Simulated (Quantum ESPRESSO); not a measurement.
The N K edge of atom 2 in HoN (Fm-3m), with 6 Ho at 2.43 Å (octahedral, site symmetry m-3m), was computed in 2 ways: excited-electron core hole (neutral cell) and no core hole. Program and functional: Quantum ESPRESSO XSpectra, PBEsol, without spin-orbit coupling, Lorentzian half width 0.3 eV up to 4 eV, rising linearly to 2.5 eV at 25 eV; cells of 2 and 12 atoms (the run without a hole in the smaller).

Each run is counted from its own lowest empty level or Fermi level and scaled to a mean of 1 over its first 20 eV.

```csv
E (eV),run 1,run 2
-2.0,0.04,0.03
-1.5,0.05,0.03
-1.0,0.07,0.04
-0.5,0.10,0.05
0.0,0.23,0.09
0.5,0.39,0.11
1.0,0.61,0.22
1.5,0.78,0.31
2.0,1.05,0.42
2.5,1.25,0.56
3.0,1.41,0.59
3.5,1.59,0.85
4.0,2.08,0.86
4.5,2.31,0.96
5.0,1.86,1.16
5.5,1.43,1.41
6.0,1.28,1.61
6.5,1.23,1.82
7.0,1.23,1.62
7.5,1.31,1.44
8.0,1.53,1.33
8.5,1.75,1.27
9.0,1.77,1.28
9.5,1.55,1.39
10.0,1.29,1.60
10.5,1.10,1.81
11.0,0.95,1.88
11.5,0.82,1.77
12.0,0.72,1.62
12.5,0.65,1.46
13.0,0.61,1.27
13.5,0.59,1.08
14.0,0.59,0.94
14.5,0.57,0.85
15.0,0.55,0.80
15.5,0.52,0.76
16.0,0.48,0.73
16.5,0.45,0.69
17.0,0.45,0.63
17.5,0.47,0.58
18.0,0.51,0.53
18.5,0.56,0.51
19.0,0.62,0.51
19.5,0.67,0.53
20.0,0.73,0.56
20.5,0.79,0.59
21.0,0.86,0.63
21.5,0.93,0.67
22.0,0.99,0.72
22.5,1.02,0.78
23.0,1.04,0.84
23.5,1.03,0.91
24.0,0.99,0.96
24.5,0.93,1.02
25.0,0.85,1.05
25.5,0.78,1.07
26.0,0.72,1.06
26.5,0.67,1.02
27.0,0.63,0.96
27.5,0.60,0.89
28.0,0.57,0.83
28.5,0.55,0.78
29.0,0.53,0.73
29.5,0.51,0.69
30.0,0.50,0.66
30.5,0.49,0.64
31.0,0.48,0.61
31.5,0.48,0.59
32.0,0.49,0.57
```

Question: Which run is which?

Run 1: excited-electron core hole (neutral cell) (area from −2 to 6 eV 7.9, main maxima 4.6 eV (2.31), 8.8 eV (1.79) and 23.1 eV (1.04)). Run 2: no core hole (area from −2 to 6 eV 4.2, main maxima 3.6 eV (0.88), 6.4 eV (1.83) and 11.0 eV (1.89)). With each curve scaled to its own mean, the area from −2 to 6 eV with the hole is 7.9 against 4.2, and the centre of weight from −1 to 20 eV moves by -1.6 eV: the hole pulls the absorber's empty states down.

Measured cost of this study's runs, whether or not they are used above (PBEsol, HoN, cutoff 46 Ry), on shared hosts:

| program | run | atoms | k-mesh | core hole | hardware | wall time |
| --- | --- | --- | --- | --- | --- | --- |
| Quantum ESPRESSO's pw.x | SCF | 2 | 9×9×9 | – | 4 MPI ranks of Intel Xeon 6975P-C (Granite Rapids) | 3.5 s |
| Quantum ESPRESSO's xspectra.x | a stored spectrum broadened anew | 2 | 10×10×10 | – | 1 thread of Intel Xeon 6975P-C (Granite Rapids) | 6.4 s |
| Quantum ESPRESSO's pw.x | SCF | 12 | 5×5×5 | XCH | 4 MPI ranks of Intel Xeon 6975P-C (Granite Rapids) | 67 s |
| Quantum ESPRESSO's xspectra.x | a stored spectrum broadened anew | 12 | 5×6×6 | XCH | 1 thread of Intel Xeon 6975P-C (Granite Rapids) | 4.5 s |

Each time is that of one step. Some steps read the files of earlier runs, which need not all be listed here.

[Banner, clock and machine lines of the logs are left out without a mark of their own.]

[Logs are printed without paths, hosts, clocks, repeated set-up lines and the standing remarks that a program may print on its own settings, such as how far it seeks lower states.]

[Hosts, paths, dates, database ids (printed as entryN), source tags and the programs' standing remarks are cut or masked in the printed files.]

[Lists of maxima count a maximum above −3 eV only where it reaches 4 % of the highest in the window and stands out from its surroundings by 2 % of it (1.5 % where it reaches 55 %); shoulders and weaker maxima are passed over, and of the rest the first, up to two pre-edge ones and the few strongest are named.]

[This study's Quantum ESPRESSO runs used version 7.5.]
